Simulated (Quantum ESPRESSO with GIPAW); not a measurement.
# BaLiF3: NMR parameters from first principles

Wanted: NMR shieldings for each site of BaLiF3.

**The experiment to be reproduced.** 19F isotropic shift -98.2 ppm, in “NMR parameters in alkali, alkaline earth and rare earth fluorides from first principle calculations” (2011; arXiv:1105.1645), quoting earlier work. Shifts are on the scales named with the reference lines below.

Method: DFT, PBEsol, plane-wave PAW (pslibrary 1.0.0 recipes), scalar-relativistic, GIPAW; a patched development version of the program, in Quantum ESPRESSO with GIPAW 8.0dev (patched build).

This is a report of a sequence of runs, with most program output left out.

**1. The structure**

It takes space group Pm-3m (No. 221, cubic). Conventional cell: a = 3.989 Å, b = 3.989 Å, c = 3.989 Å, α = 90.00°, β = 90.00°, γ = 90.00°. Nearest to Ba lie 12 F at 2.82 Å. F has 2 Li at 1.99 Å and 4 Ba at 2.82 Å nearest. Nearest to Li lie 6 F at 1.99 Å. Farther neighbours and most contacts between anions are not listed.

The cell is a computed entry of the Materials Project.

A relaxation of the atoms beforehand (Quantum ESPRESSO with GIPAW) moved none by more than 0.003 Å.

**2. Ground state**

GIPAW is a response on top of the ground state, so the wavefunctions come first. Their errors pass straight into the induced current, hence the tight threshold. No empty states are asked for: the response is solved without them. The mesh has a spacing of 0.40 Å⁻¹ at most. The PAW files were made with ld1.x from the pslibrary 1.0.0 recipes, with GIPAW reconstruction switched on (the recipe of F slightly mended, as the packaged one fails to give a sound file).

Contents of scf.in:

```
&control
  calculation = 'scf'
  prefix = 'x'
  outdir = './tmp/'
  pseudo_dir = './'
/
&system
  ibrav = 0
  nat = 5
  ntyp = 3
  ecutwfc = 55
  ecutrho = 330
  nbnd = 17
/
&electrons
  conv_thr = 1.0d-10
  mixing_beta = 0.7
  electron_maxstep = 100
/
ATOMIC_SPECIES
  Ba 137.327 Ba.pbesol-spn-kjpaw_psl.1.0.0-gipaw.UPF
  F 18.998 F.pbesol-n-kjpaw_psl.1.0.0-gipaw.UPF
  Li 6.940 Li.pbesol-sl-kjpaw_psl.1.0.0-gipaw.UPF
CELL_PARAMETERS angstrom
  3.98858164 0.00000000 0.00000000
  0.00000000 3.98858164 0.00000000
  0.00000000 0.00000000 3.98858164
ATOMIC_POSITIONS crystal
  Ba 0.00000000 0.00000000 0.00000000
  F 0.50000000 0.00000000 0.50000000
  F 0.50000000 0.50000000 0.00000000
  F 0.00000000 0.50000000 0.50000000
  Li 0.50000000 0.50000000 0.50000000
K_POINTS automatic
  4 4 4 1 1 1
```

Command:

```console
$ mpirun -np 4 pw.x -nk 4 -in scf.in > scf.out
```

The job ended after 11 s (4 MPI ranks of Arm Neoverse V1, shared host; peak memory 0.6 GiB).

It converged in 20 cycles to an estimated accuracy of 6e-11 Ry, on 4 irreducible k-points.

**3. GIPAW: job nmr**

A uniform field breaks periodicity, so gipaw.x applies it as a wave of small q and takes the limit. It solves for the first-order states, builds the induced current and gets the field at each nucleus by Biot–Savart; the PAW spheres add what the smooth waves miss near the nuclei. pawproj makes the reconstruction use the PAW data sets' own projectors.

Contents of nmr.in:

```
&inputgipaw
  job = 'nmr'
  prefix = 'x'
  tmp_dir = './tmp/'
  restart_mode = 'from_scratch'
  verbosity = 'low'
  q_gipaw = 0.01
  spline_ps = .true.
  conv_threshold = 1.0d-11
  use_nmr_macroscopic_shape = .false.
  pawproj(1) = .true.
  pawproj(2) = .true.
  pawproj(3) = .true.
/
```

Command:

```console
$ mpirun -np 4 gipaw.x -in nmr.in > nmr.out
```

Wall time 25 s (4 MPI ranks); peak memory 0.35 GiB.

The f-sum rule is met to 0.0078 of 32.4 (0.02 %). Converged shieldings require that this miss be small, but a small miss does not prove them. This build smooths some augmentation functions of the files as it reads them, which, it says, moves results; by how much was not measured here.

From the symmetric part of each tensor, with principal values σ11 ≤ σ22 ≤ σ33: σ_iso is their mean, the span is σ33 − σ11 and the skew 3(σ_iso − σ22)/span. (gipaw.x prints an anisotropy in another convention.)

```tsv
site	atom no.	atoms in cell	σ_iso (ppm)	span (ppm)	skew
Ba	1	1	5200	0	-
F	2	3	219.6	133.7	-1.00
Li	5	1	78.45	0.00	-
```

The macroscopic shape term is switched off. For a spherical sample the valence susceptibility of this run would add about 10 ppm to every site, a rough estimate, since the susceptibility converges slowly and lacks part of the PAW terms. Differences within the crystal don't depend on it, but shieldings of different compounds can't be compared to better than a few ppm without it.

Ba and Li sit on cubic site symmetry, where the tensor must be isotropic. An axis of order three or more runs through F, so two principal values coincide and the skew is ±1. In this run the largest span is that of F (site symmetry 4/mmm), with principal values 130.5, 264.2 and 264.2 ppm.

**4. Sites, surroundings and shifts**

A shielding is counted from the bare nucleus and a shift from a reference compound, with the opposite sign. A fitted line does better than one reference, as its slope takes up part of the functional's error. For ¹H and ⁷Li, with little paramagnetic shielding, slope and scatter come mostly from geometry, vibration and the shape term.

Shifts follow from reference lines fitted to measured solids with this functional and these files. 19F: δ = (89.7 − σ) / 1.261, zero at CFCl3, fitted to 13 measured values, from BaF2, CdF2, InF3, K3YF6, KF, LiF, MgF2, NaF and YF3 and others, with a scatter of 7.2 ppm r.m.s. (this compound left out) (CaF2 and ScF3 fall off this line, as semilocal functionals put their cations' empty d or f shells too low, and are left out), on σ without the shape term; 7Li: δ = (87.45 − σ), zero at aqueous Li+, fitted to 8 measured values, from Li2CO3, Li2O, Li2S, Li2Si2O5, LiBr, LiCl, LiF and LiPF6, with a scatter of 0.96 ppm r.m.s., with σ taken with the shape term of a sphere (10.1 ppm here). Kinds of site that fitted badly were split off after the misses were seen, so the scatter is that of the points kept.

Covalently bonded atoms count as neighbours within 1.18 times the sum of their radii. Otherwise a cation's neighbours lie within 1.2 times its shortest bond (1.3 for large cations, each anion's radius taken off where they differ), and an anion's are the cations that count it.

```tsv
site	atom no.	atoms in cell	surroundings	bonds (Å)	δ_iso (ppm)
Ba	1	1	BaF12	2.820	-
F	2	3	bound to Li2Ba4	1.99 to 2.82	-103.1
Li	5	1	LiF6	1.994	-1.07
```

Simulated spectrum: 19F MAS at 40 kHz, 11.7 T (468.9 MHz), lines broadened by 2 ppm; rigid lattice, with dipolar and J couplings left out. Its lines over 1.5 % of the strongest:

```tsv
δ (ppm)	area
-17.8	0.04
-103.1	1.00
-188.4	0.05
```

Spinning sidebands lie 85.3 ppm apart.

**5. What the settings change**

Each row names what was changed: another mesh tests the sampling of the zone; another cutoff tests the basis; another functional shows how far the paramagnetic term hangs on the exchange-correlation form.

Changes of σ_iso (ppm) against the run above (PBEsol, cutoffs 55 and 330 Ry, mesh 4×4×4, 2.4 min). Times are CPU times of pw.x and gipaw.x together, on 4 MPI ranks of Arm Neoverse V1, shared host; on a shared host they are rough. A run is marked as doubtful where the f-sum miss passes 0.015 electrons, or that much for each three atoms in larger cells (with Tl, Pb, Hg, Bi or Sn a third of that, or a mesh spacing over 0.26 Å⁻¹), or where the susceptibility is unphysically large.

```tsv
run	CPU time	f-sum miss	Ba	F	Li
mesh 5×5×5	4.7 min	0.0070	-0.5	-0.6	-0.00
cutoffs 40 and 330 Ry (marked)	91 s	0.040	+1.8	+0.4	+0.07
mesh 3×3×3 (marked)	2.3 min	0.034	+38.0	-1.2	-0.01
Wu-Cohen	2.4 min	0.0078	+5.4	+0.7	+0.36
```

The largest move is +38.0 ppm, on Ba, from mesh 3×3×3.

**6. Calculated and measured**

```tsv
quantity	site	measured	calculated	difference
19F isotropic shift (ppm)	F	-98.2	-103.1	-4.9
```

**7. What came out**

- 19F shift: -103.1 ppm
- 7Li shift: -1.07 ppm
- 137Ba shielding without shape term: 5200 ppm

In words: 19F has one site (bound to Li2Ba4), with isotropic shift -103.1 ppm. 7Li has one site (LiF6), with isotropic shift -1.07 ppm. Verdict on the shifts: 19F good, missed by 4.9 ppm at most, within the scatter of its line. Going to mesh 5×5×5 changes no isotropic shielding by more than 0.64 ppm, so the main run is converged in that respect. A higher cutoff was not carried through on these files. The largest change with the functional is 5.4 ppm in absolute shielding; part of that drops out once each functional has its own reference line. Spin-orbit coupling is missing, which matters for Ba. The scalar-relativistic files are used with non-relativistic response operators, which weighs most on the heavy atoms' own shieldings. This build of gipaw.x prints that it is not audited and that its numbers are no references by themselves. It also reports spline_ps as false although the input sets it; why was not traced.

[Logs are printed without paths, hosts, clocks, repeated set-up lines and the standing remarks that a program may print on its own settings, such as how far it seeks lower states.]

[Hosts, paths, dates, database ids (printed as entryN), source tags and the programs' standing remarks are cut or masked in the printed files.]

[Where no reference line passes its bar on scatter, no shift is given, so a measured shift of this compound may stand uncompared.]
